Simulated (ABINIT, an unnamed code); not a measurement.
# Cu2O (Cuprite): one GW calculation in two programs, part 2 of 2

Wanted: a cross-check of GW on Cu2O (Cuprite) between programs and kinds of potentials.

ABINIT 10.8.3 and the unnamed code; LDA and many-body steps on it, plane waves. Known limits of the many-body steps: not at the basis limit; d shell near the gap, gap tends to lie low; coarse k mesh.

So far. Step 3 (Screening, 4×4×4 mesh, 188 bands, screening to 141.5 eV): Local fields lower ε∞ by 6 %. Step 4 (ABINIT, norm-conserving, Godby-Needs plasmon pole): The gap on the mesh goes from 0.51 eV to 1.38 eV, a correction of +0.87 eV.

The database entry behind the starting cell differs from later determinations by our own check (0.1 to 0.3 % short, probably kX units), so it need not match the best structure at ambient conditions.

In doubt: a PseudoDojo file used here is known to give poor structures and forces (steps 2, 3, 4, 5, 6, 7, 9), which bears on pressures, cells, forces and phonons; one-shot GW on d or f shells is unsure (step 8), so the values of those runs are not to be relied on.

### 6. ABINIT, norm-conserving, contour deformation

This step: G0W0 on LDA, plane waves, norm-conserving pseudopotentials.

Input file run.abi:

```
acell 3*1.0 Angstrom
rprim 
  4.260000000000 0.000000000000 0.000000000000
  0.000000000000 4.260000000000 0.000000000000
  0.000000000000 0.000000000000 4.260000000000
ntypat 2
znucl 29 8
natom 6
typat 1 1 1 1 2 2
xred 
  0.250000000000 0.250000000000 0.250000000000
  0.250000000000 0.750000000000 0.750000000000
  0.750000000000 0.750000000000 0.250000000000
  0.750000000000 0.250000000000 0.750000000000
  0.000000000000 0.000000000000 0.000000000000
  0.500000000000 0.500000000000 0.500000000000
pp_dirpath "pseudos"
pseudos "Cu.upf, O.upf"
ecut 38
ngkpt 4 4 4
nshiftk 1
shiftk 0 0 0
kptopt 1
chksymbreak 0
istwfk *1
occopt 1
irdwfk 1
optdriver 4
nband 188
gwcalctyp 2
ecutsigx 38
symsigma 1
nkptgw 1
kptgw 
  0.0000000000 0.0000000000 0.0000000000
bdgw 
  42 47
ecuteps 5.2
irdscr 1
indata_prefix "in"
outdata_prefix "out"
tmpdata_prefix "tmp"
```

Started as:

```sh
$ OMP_NUM_THREADS=1 mpirun -n 16 abinit run.abi > log
```

Numbers of over 12 decimals in the logs are rounded to 6 here.

The program printed:

```text
.Version 10.8.3 of ABINIT. v10.8.2 released Aug 2026.

 Symmetries : space group Pn -3 m (#224); Bravais cP (primitive cubic)
[... echo of the input left out ...]
== DATASET  1 ==================================================================
-   mpi_nproc: 16, omp_nthreads: 1 (-1 if OMP is not activated)

--- !DatasetInfo
iteration_state: {dtset: 1, }
dimensions: {natom: 6, nkpt: 10, mband: 188, nsppol: 1, nspinor: 1, nspden: 1, mpw: 5904, }
cutoff_energies: {ecut:  38.0, pawecutdg:  -1.0, }
electrons: {nelect:   8.80000000E+01, charge:   0.00000000E+00, occopt:   1.00000000E+00, tsmear:   1.00000000E-02, }

 SIGMA: Calculation of the GW corrections

 Based on a program developped by R.W. Godby, V. Olevano, G. Onida, and L. Reining.
 Incorporated in ABINIT by V. Olevano, G.-M. Rignanese, and M. Torrent.
.Using double precision arithmetic ; gwpc =  8

[... cell and pseudopotentials left out ...]
--------------------------------------------------------------------------------

 ==== K-mesh for the wavefunctions ====
 Number of points in the irreducible wedge :    10
[... list of points left out ...]
 Together with 48 symmetry operations and time-reversal symmetry
 yields    64 points in the full Brillouin Zone.

 ==== Q-mesh for screening function ====
 Number of points in the irreducible wedge :    10
[... list of points left out ...]
 Together with 48 symmetry operations and time-reversal symmetry
 yields    64 points in the full Brillouin Zone.

 vcoul_init : cutoff-mode = AUXILIARY_FUNCTION
 q-points for optical limit:   1
     1)      0.000010    0.000020    0.000030
 setmesh: FFT mesh size selected  =    48x   48x   48
          total number of points  =       110592

 Number of electrons calculated from density =   88.0000; Expected =   88.0000
[...]
number of symmetry operations                      48
 number of k-points in BZ                           64
 number of q-points in BZ                           64
 number of frequencies for dSigma/dE                 9
 frequency step for dSigma/dE [eV]                0.25
 number of omega for Sigma on real axis              0
 max omega for Sigma on real axis  [eV]           0.00
 zcut for avoiding poles [eV]                     0.10

 EPSILON^-1 parameters (SCR file):
 dimension of the eps^-1 matrix on file            305
 dimension of the eps^-1 matrix used               305
 number of plane-waves for wavefunctions          5743
 number of bands                                   188
 number of q-points in IBZ                          10
 number of frequencies                              24
 number of real frequencies                         16
 number of imag frequencies                          8

 matrix elements of self-energy operator (all in [eV])

 Perturbative Calculation

--- !SelfEnergy_ee
iteration_state: {dtset: 1, }
kpoint     : [   0.000,    0.000,    0.000, ]
spin       : 1
KS_gap     :    0.508
QP_gap     :    1.316
Delta_QP_KS:    0.808
data: !SigmaeeData |
     Band     E0 <VxcDFT>   SigX SigC(E0)      Z dSigC/dE  Sig(E)    E-E0       E
       42   5.725 -29.288 -35.274   6.006   0.669  -0.494 -29.275   0.013   5.738
       42   0.000   0.000   0.000   0.033   0.000   0.000   0.022   0.022   0.022
       43   5.725 -29.288 -35.274   6.006   0.669  -0.494 -29.275   0.013   5.738
[...]
47   6.919 -10.402  -6.506  -3.389   0.781  -0.281 -10.006   0.396   7.314
       47   0.000   0.000   0.000  -0.034   0.000   0.000  -0.026  -0.026  -0.026

== END DATASET(S) ==============================================================
================================================================================

 -outvars: echo values of variables after computation  --------
           etotal      0.0000000000E+00
            nband         188
             nkpt          10
          spgroup         224
 [... the other variables as echoed above ...]

 Calculation completed.
```

Numbers from this step:

```yaml
g0w0_gap_on_the_points_computed: 1.316 eV
starting_gap_on_the_mesh: 0.5080 eV
k_of_the_valence_top: 0, 0, 0
k_of_the_conduction_bottom: 0, 0, 0
z_at_the_valence_top: 0.669
z_at_the_conduction_bottom: 0.686
least_direct_g0w0_gap_on_the_computed_points: 1.316 eV
```

Against G0W0 in ABINIT (4×4×4 mesh, 188 bands, screening to 141.5 eV, Godby-Needs plasmon pole), the gap moves by −0.062 eV.

### 7. The unnamed code, norm-conserving, Godby-Needs plasmon pole

This step: unnamed code; G0W0 on LDA, plane waves, norm-conserving pseudopotentials.

G0W0 replaces the xc potential by the self-energy, built once from these orbitals. Only a window of levels is corrected, while the sums run over the empty bands that the input names.

Input file input.yaml:

```yaml
crystal:
  lattice:
    - [4.26, 0.0, 0.0]
    - [0.0, 4.26, 0.0]
    - [0.0, 0.0, 4.26]
  atoms:
    - { symbol: Cu, position: [0.25, 0.25, 0.25] }
    - { symbol: Cu, position: [0.25, 0.75, 0.75] }
    - { symbol: Cu, position: [0.75, 0.75, 0.25] }
    - { symbol: Cu, position: [0.75, 0.25, 0.75] }
    - { symbol: O, position: [0.0, 0.0, 0.0] }
    - { symbol: O, position: [0.5, 0.5, 0.5] }
kpoints:
  mp_grid: { grid: [4, 4, 4] }
hamiltonian:
  xc: lda
  pseudopotentials: { kind: nc, accuracy: standard }
scf:
  occupations: { method: fixed }
gw:
  n_empty_bands: 144
  ecut_chi: 141.5
  qp_bands: [v2, c2]
  qp_kpoints: [[0.0, 0.0, 0.0]]
  screening: { model: godby_needs }
  pair_densities: pseudo
  plasmon_pole_fit_frequency: 39.6172
basis:
  ecutwfc: 1034.03
```

Started as:

```sh
$ dft run input.yaml --threads 16 --pin off --max-ram 29491MiB --backend cpu --events-out ev --progress --plain --runs-dir out
```

The program printed:

```text
Warning: basis.ecutwfc = 1034.03 eV is below the records' recommended 1251.723767 eV, and the density's cutoff is lower with it unless basis.ecutrho_ratio is high enough to keep the records' density cutoff: compare with a run at a higher cutoff
Engine: dft, aarch64-unknown-linux-gnu
Pseudopotentials: kind: nc
Pseudopotential: Cu, nc, valence charge 19, recommended cutoff 1251.723767 eV (normal), Cu.nc.paw (PseudoDojo's, or run here from an input of PseudoDojo's; its table is named by hamiltonian.pseudopotentials.accuracy)
Pseudopotential: O, nc, valence charge 6, recommended cutoff 1142.878222 eV (normal), O.nc.paw (PseudoDojo's, or run here from an input of PseudoDojo's; its table is named by hamiltonian.pseudopotentials.accuracy)
Functional definition: SPW92
  exchange = slater_x
  correlation = pw_c
Crystal: 6 atoms, lattice volume = 77.309 Å³
Basis set: ecut = 1034.03 eV, 5743 PW (Γ)
Bands: 53, of which v1, the nominal top of the filled ones, is band 44 counted from 1 (43 counted from 0)
Symmetry: 48 space group operations
Space group: Pn-3m (ITA 224), of the structure as read, at distance tolerance 4.3e-5 Å
k-points: 10 of 64
Non-local potential: Cu, projectors of the file, l = 0: 2, l = 1: 2, l = 2: 2
Non-local potential: O, projectors of the file, l = 0: 2, l = 1: 2, l = 2: 1
Initial density: superposition of atomic densities (chi_scale 0.1, normalization cell, long waves kept (reshape's long-wave potential 0.00 eV rms))
Initial wavefunctions: pseudopotential atomic-orbital guess
Functional: x = slater, c = lda
SCF iter   1: F=—  HF=-21518.552202 eV  |F-HF|=—  |Δ(HF+E_count)|=         —  Δρ=9.47e-2  dr2=2.46e0  ethr=3.10e-3  ⟨swp⟩=4.6  Hψ=1723  notcnv=0  defer=60
preconditioner: auto → Resta (q_TF=auto, 2.788 Å⁻¹)  ε∞=11.5  [insulator: Δε(μ)=0.645 eV  Ē_g=9.760 eV  n_scr=26 (ndim 8)  ℏωp=31.6 eV  f_vac=0.004  ε∞_Penn≈11.5]
SCF iter   2: F=—  HF=-21517.921311 eV  |F-HF|=—  |Δ(HF+E_count)|=   6.31e-1  Δρ=3.84e-2  dr2=2.23e-1  ethr=2.79e-3  ⟨swp⟩=2.1  Hψ=880  notcnv=0  defer=61
SCF iter   3: F=—  HF=-21517.850514 eV  |F-HF|=—  |Δ(HF+E_count)|=   7.08e-2  Δρ=1.19e-2  dr2=3.56e-2  ethr=2.54e-4  ⟨swp⟩=2.0  Hψ=721  notcnv=0  defer=65
SCF iter   4: F=—  HF=-21517.840774 eV  |F-HF|=—  |Δ(HF+E_count)|=   9.74e-3  Δρ=2.60e-3  dr2=3.77e-3  ethr=4.05e-5  ⟨swp⟩=3.2  Hψ=929  notcnv=0  defer=66
SCF iter   5: F=—  HF=-21517.840362 eV  |F-HF|=—  |Δ(HF+E_count)|=   4.13e-4  Δρ=2.00e-3  dr2=1.72e-3  ethr=4.28e-6  ⟨swp⟩=2.1  Hψ=775  notcnv=0  defer=66
SCF iter   6: F=—  HF=-21517.840007 eV  |F-HF|=—  |Δ(HF+E_count)|=   3.55e-4  Δρ=4.03e-4  dr2=4.57e-5  ethr=1.96e-6  ⟨swp⟩=2.1  Hψ=753  notcnv=0  defer=66
SCF iter   7: F=—  HF=-21517.840001 eV  |F-HF|=—  |Δ(HF+E_count)|=   5.65e-6  Δρ=9.39e-5  dr2=2.17e-6  ethr=5.20e-8  ⟨swp⟩=2.3  Hψ=947  notcnv=0  defer=34
SCF iter   8: F=—  HF=-21517.840001 eV  |F-HF|=—  |Δ(HF+E_count)|=   1.10e-7  Δρ=1.32e-5  dr2=1.34e-7  ethr=2.47e-9  ⟨swp⟩=2.0  Hψ=924  notcnv=0  defer=34
SCF iter   9: F=-21517.840001 eV  HF=-21517.840001 eV  |F-HF|=3.60e-10  |Δ(HF+E_count)|=   2.35e-8  Δρ=5.29e-6  dr2=8.44e-9  ethr=1.14e-10  ⟨swp⟩=8.0  Hψ=1584  notcnv=0
SCF 1 converged in 9 iterations: F = -21517.840001 eV  dr2 = 8.44e-9
NSCF: frozen V_eff on 10 k-points
G₀W₀ screening: q 1/10
[... further progress lines ...]
SCF converged after 9 iterations
Free energy (F): -21517.840001 eV
Harris-Foulkes:  -21517.840001 eV  (|F-HF|=3.60e-10)
Internal energy: -21517.840001 eV  (E = F + TS)
E sigma→0 (E₀):  -21517.840001 eV
Fermi energy:    10.924317 eV
--- Per-component energies (eV) ---
  E_band       = -1819.821783
  E_kinetic    = 10073.084554
  E_local      = -20376.576163  (includes V_loc(G=0)·N_el)
  E_nonlocal   = -3811.375864
  E_hartree    = 7575.705193
  E_xc         = -2728.418572
  E_vxc        = -2856.364771  (∫ρ·V_xc dr)
  E_ewald      = -12250.259150
  E_smearing   = -0.000000  (= −TS)
  E_closure    = 0.000000  (closes the sum)
  Σ components = -21517.840001   (vs F -21517.840001, Δ=0.00e0)
--- Band table (eV; the first three rows and the last of 10) ---
  k-point 0: bands = [... 40 lower, 9.4679, 10.9243, 10.9243, 10.9243, 11.4324, 12.1124, 12.1124, 18.7392, ... 5 higher]
  k-point 1: bands = [... 40 lower, 9.4242, 9.5643, 10.7660, 10.7660, 11.9566, 13.0439, 13.4788, 17.8783, ... 5 higher]
  k-point 2: bands = [... 40 lower, 9.7544, 9.7544, 10.5013, 10.5013, 13.1488, 13.1488, 15.1316, 15.1316, ... 5 higher]
  k-point 9: bands = [... 40 lower, 9.8792, 10.3825, 10.3825, 10.3825, 13.3155, 13.3155, 13.3155, 15.7352, ... 5 higher]
--- G₀W₀: ω_p = 39.6172 eV, 64 q-points, 144 empty bands' worth ---
  eigenvalues of the whole cell's RPA ε∞ on this k-mesh (on a slab, of 1 + 4πα/V) = 11.4700, 11.4700, 11.4700; static W/v taken at q = 0 is 0.087184
  GN-PPA: 2251724/5611921 pairs with Re ω̃² < 0 across q-mesh
  bands read: the sum over 188 bands ends inside a degenerate multiplet in 3 slots, whose members it reads at an even weight; the widest, k=0: bands 188 to 190 (counted from 1) at 1/3 each
    ik  band        ε_KS         Σx   Σc(E_QP)       V_xc       Z   E_QP_lin       E_QP  E_QP is
     0    43     10.9243   -35.4511     6.1292   -29.2852  0.7523    10.8876    10.8876  root
     0    44     10.9243   -35.4511     6.1292   -29.2852  0.7523    10.8876    10.8876  root
     0    45     11.4324   -25.6301    -1.4816   -27.9428  0.7595    12.2655    12.2634  root
     0    46     12.1124    -6.5222    -3.6191   -10.4036  0.8222    12.3749    12.3745  root
```

The job ended after 22 s (16 threads; peak memory 1.7 GiB).

Numbers from this step:

```yaml
g0w0_gap_on_the_points_computed: 1.376 eV
starting_gap_on_the_mesh: 0.5080 eV
z_at_the_valence_top: 0.7523
z_at_the_conduction_bottom: 0.7595
k_of_the_valence_top: 0, 0, 0
k_of_the_conduction_bottom: 0, 0, 0
gap_by_the_linearised_equation: 1.378 eV
```

Against G0W0 in ABINIT (4×4×4 mesh, 188 bands, screening to 141.5 eV, Godby-Needs plasmon pole), the gap moves by −0.002 eV.

### 8. The unnamed code, PAW, contour deformation

This step: G0W0 on LDA, plane waves, PAW.

Edit input.yaml of step 7 so:

```diff
@@ -16,3 +16,2 @@
   xc: lda
-  pseudopotentials: { kind: nc, accuracy: standard }
 scf:
@@ -24,6 +23,2 @@
   qp_kpoints: [[0.0, 0.0, 0.0]]
-  screening: { model: godby_needs }
-  pair_densities: pseudo
-  plasmon_pole_fit_frequency: 39.6172
-basis:
-  ecutwfc: 1034.03
+  screening: { model: contour_deformation }
```

The program printed:

```text
[...]
Crystal: 6 atoms, lattice volume = 77.309 Å³
Basis set: ecut = 420 eV, 1503 PW (Γ)
Bands: 53, of which v1, the nominal top of the filled ones, is band 44 counted from 1 (43 counted from 0)
Symmetry: 48 space group operations
[...]
k-points: 10 of 64
[...]
SCF iter   1: F=—  HF=-27330.521978 eV  |F-HF|=—  |Δ(HF+E_count)|=         —  Δρ=2.32e-2  dr2=2.48e-1  ethr=1.77e-3  ⟨swp⟩=4.8  Hψ=1717  notcnv=0  defer=61
[...]
SCF iter   8: F=-27330.460432 eV  HF=-27330.460432 eV  |F-HF|=3.13e-9  |Δ(HF+E_count)|=   6.66e-8  Δρ=3.90e-6  dr2=1.09e-8  ethr=1.14e-10  ⟨swp⟩=8.2  Hψ=1678  notcnv=0
SCF 1 converged in 8 iterations: F = -27330.460432 eV  dr2 = 1.09e-8
[...]
NSCF: frozen V_eff on 10 k-points
G₀W₀ screening: q 1/10
[... further progress lines ...]
SCF converged after 8 iterations
Free energy (F): -27330.460432 eV
[...]
Internal energy: -27330.460432 eV  (E = F + TS)
E sigma→0 (E₀):  -27330.460432 eV
Fermi energy:    10.541235 eV
[...]
--- Band table (eV; the first three rows and the last of 10) ---
  k-point 0: bands = [... 40 lower, 8.9894, 10.5412, 10.5412, 10.5412, 11.0787, 11.7399, 11.7399, 18.3858, ... 5 higher]
  k-point 1: bands = [... 40 lower, 8.9992, 9.1719, 10.3877, 10.3877, 11.6062, 12.6618, 13.1196, 17.4903, ... 5 higher]
  k-point 2: bands = [... 40 lower, 9.3586, 9.3586, 10.1325, 10.1325, 12.7987, 12.7987, 14.7433, 14.7433, ... 5 higher]
  k-point 9: bands = [... 40 lower, 9.5258, 9.9741, 9.9741, 9.9741, 12.9559, 12.9559, 12.9559, 15.3829, ... 5 higher]
--- G₀W₀: contour deformation, 8 samples at zero and on the imaginary axis and 1 off it, 64 q-points, 144 empty bands' worth ---
[...]
0    43     10.5412   -41.0392     6.4349   -34.7248  0.6585    10.6613    10.6618  root
     0    44     10.5412   -41.0392     6.4349   -34.7248  0.6585    10.6613    10.6618  root
     0    45     11.0787   -31.0390    -1.4384   -33.4256  0.6758    12.0580    12.0270  root
     0    46     11.7399    -6.9296    -3.5057   -10.8428  0.7697    12.1524    12.1473  root
```

The job ended after 39 s (16 threads; peak memory 0.96 GiB).

This step gave:

| Item | Value |
| --- | --- |
| G0W0 gap on the points computed | 1.365 eV |
| starting gap on the mesh | 0.5375 eV |
| Z at the valence top | 0.6585 |
| Z at the conduction bottom | 0.6758 |
| k of the valence top | 0, 0, 0 |
| k of the conduction bottom | 0, 0, 0 |
| gap by the linearised equation | 1.397 eV |

Against G0W0 in ABINIT (4×4×4 mesh, 188 bands, screening to 141.5 eV, contour deformation), the gap moves by +0.049 eV.

### 9. The unnamed code, norm-conserving, contour deformation

This step: G0W0 on LDA, plane waves, norm-conserving pseudopotentials.

Edit input.yaml of step 8 so:

```diff
@@ -16,2 +16,3 @@
   xc: lda
+  pseudopotentials: { kind: nc, accuracy: standard }
 scf:
@@ -24 +25,4 @@
   screening: { model: contour_deformation }
+  pair_densities: pseudo
+basis:
+  ecutwfc: 1034.03
```

The program printed:

```text
[...]
Crystal: 6 atoms, lattice volume = 77.309 Å³
Basis set: ecut = 1034.03 eV, 5743 PW (Γ)
Bands: 53, of which v1, the nominal top of the filled ones, is band 44 counted from 1 (43 counted from 0)
Symmetry: 48 space group operations
[...]
k-points: 10 of 64
[...]
k-point 9: bands = [... 40 lower, 9.8792, 10.3825, 10.3825, 10.3825, 13.3155, 13.3155, 13.3155, 15.7352, ... 5 higher]
[...]
0    43     10.9243   -35.4511     6.0446   -29.2852  0.6657    10.8025    10.8030  root
     0    44     10.9243   -35.4511     6.0446   -29.2852  0.6657    10.8025    10.8030  root
     0    45     11.4324   -25.6301    -1.6055   -27.9428  0.6819    12.1541    12.1396  root
     0    46     12.1124    -6.5222    -3.5076   -10.4036  0.7697    12.4903    12.4861  root
[key lines of the parts left out:]
SCF converged after 9 iterations
Free energy (F): -21517.840001 eV
Fermi energy:    10.924317 eV
```

Run time: 31 s. Hardware: 16 threads; peak memory 1.7 GiB; 7.1 min of CPU time.

Numbers from this step:

| Quantity | Value |
| --- | --- |
| G0W0 gap on the points computed | 1.337 eV |
| starting gap on the mesh | 0.5080 eV |
| k of the valence top | 0, 0, 0 |
| k of the conduction bottom | 0, 0, 0 |
| gap by the linearised equation | 1.352 eV |

Against G0W0 in ABINIT (4×4×4 mesh, 188 bands, screening to 141.5 eV, contour deformation), the gap moves by +0.021 eV.

### 10. The runs together

Times are wall times on the hardware named with each run, good to a factor of about two.

```
                                              run   mesh  bands  screening cutoff (eV)  DFT gap (eV)  gap on the mesh (eV)  direct (eV)  ε∞ used     time
ABINIT, norm-conserving, Godby-Needs plasmon pole  4×4×4    188                  141.5         0.508                 1.378        1.378    11.40        -
     ABINIT, norm-conserving, contour deformation  4×4×4    188                  141.5         0.508                 1.316        1.316    11.65        -
unnamed code, norm-conserving, Godby-Needs plasmon pole  4×4×4    188                  141.5         0.508                 1.376            -    11.47     22 s
                unnamed, PAW, contour deformation  4×4×4    188                  141.5         0.538                 1.365            -    11.37     39 s
    unnamed, norm-conserving, contour deformation  4×4×4    188                  141.5         0.508                 1.337            -    11.47     31 s
```

### 11. Results

```yaml
abinit_norm_conserving_godby_needs_plasmon_pole: 1.378 eV
abinit_norm_conserving_contour_deformation: 1.316 eV
dft_norm_conserving_godby_needs_plasmon_pole: 1.376 eV
dft_paw_contour_deformation: 1.365 eV
dft_norm_conserving_contour_deformation: 1.337 eV
known_limits: not at the basis limit; d shell near the gap, gap tends to lie low; coarse k mesh
```

What this shows: unnamed code, norm-conserving, Godby-Needs plasmon pole lies −0.002 eV from ABINIT, norm-conserving, Godby-Needs plasmon pole; the starts differ by +0.000 eV and the shifts by −0.002 eV. The unnamed code, PAW, contour deformation lies +0.049 eV from ABINIT, norm-conserving, contour deformation; the starts differ by +0.029 eV and the shifts by +0.020 eV. The unnamed code solves the quasiparticle equation for its root while ABINIT linearises it; linearised, the unnamed code gives 1.397 eV, +0.081 eV from ABINIT. The unnamed code, norm-conserving, contour deformation lies +0.021 eV from ABINIT, norm-conserving, contour deformation; the starts differ by +0.000 eV and the shifts by +0.021 eV. The unnamed code solves the quasiparticle equation for its root while ABINIT linearises it; linearised, the unnamed code gives 1.352 eV, +0.036 eV from ABINIT. Rows with PAW differ in potentials and in the treatment of core-valence exchange; only pairs with norm-conserving files and the same frequency model test the programs themselves. The unnamed code builds its density on the GW mesh itself and its time holds the whole chain; ABINIT read a density from a denser mesh. Bands and cutoff are finite, so the gap is not at the basis limit. The miss can reach some tenths of an eV and take either sign; the mesh is an error of its own. In the G0W0 runs levels were corrected at 1 k point alone, so a gap called «on the mesh» is the least over those, and an edge elsewhere would be missed. The 4×4×4 mesh is coarse for this cell (its supercell is 17 Å along the shortest edge). The RPA ε∞ on it, from the LDA start, is 11.47; such meshes misread the long-range screening, most where the gap is narrow. A d shell, filled or nearly so, lies near the gap. One-shot GW converges very slowly in bands there, not always from below, and on a semilocal start the gap tends to come out low; starts rich in exact exchange can overshoot instead.

[Paths, hosts, dates, memory and timing lines, banners, echoed tables and standing remarks are left out of the program output.]

[Logs are printed without paths, hosts, clocks, repeated set-up lines and the standing remarks that a program may print on its own settings, such as how far it seeks lower states.]

[Runs of the session that timed out or met a known fault of the program may be left out.]

[Hosts, paths, dates, database ids (printed as entryN), source tags and the programs' standing remarks are cut or masked in the printed files.]

[G0W0 gaps are taken among the corrected bands and points alone; a level outside them can change the order at an edge.]

[Where the unnamed code stands beside ABINIT at settings called matched, ABINIT's density can come from a denser mesh and the files from another edition; pairs whose starting gaps differed by over 0.03 eV were left out, so agreement reads better than it is.]
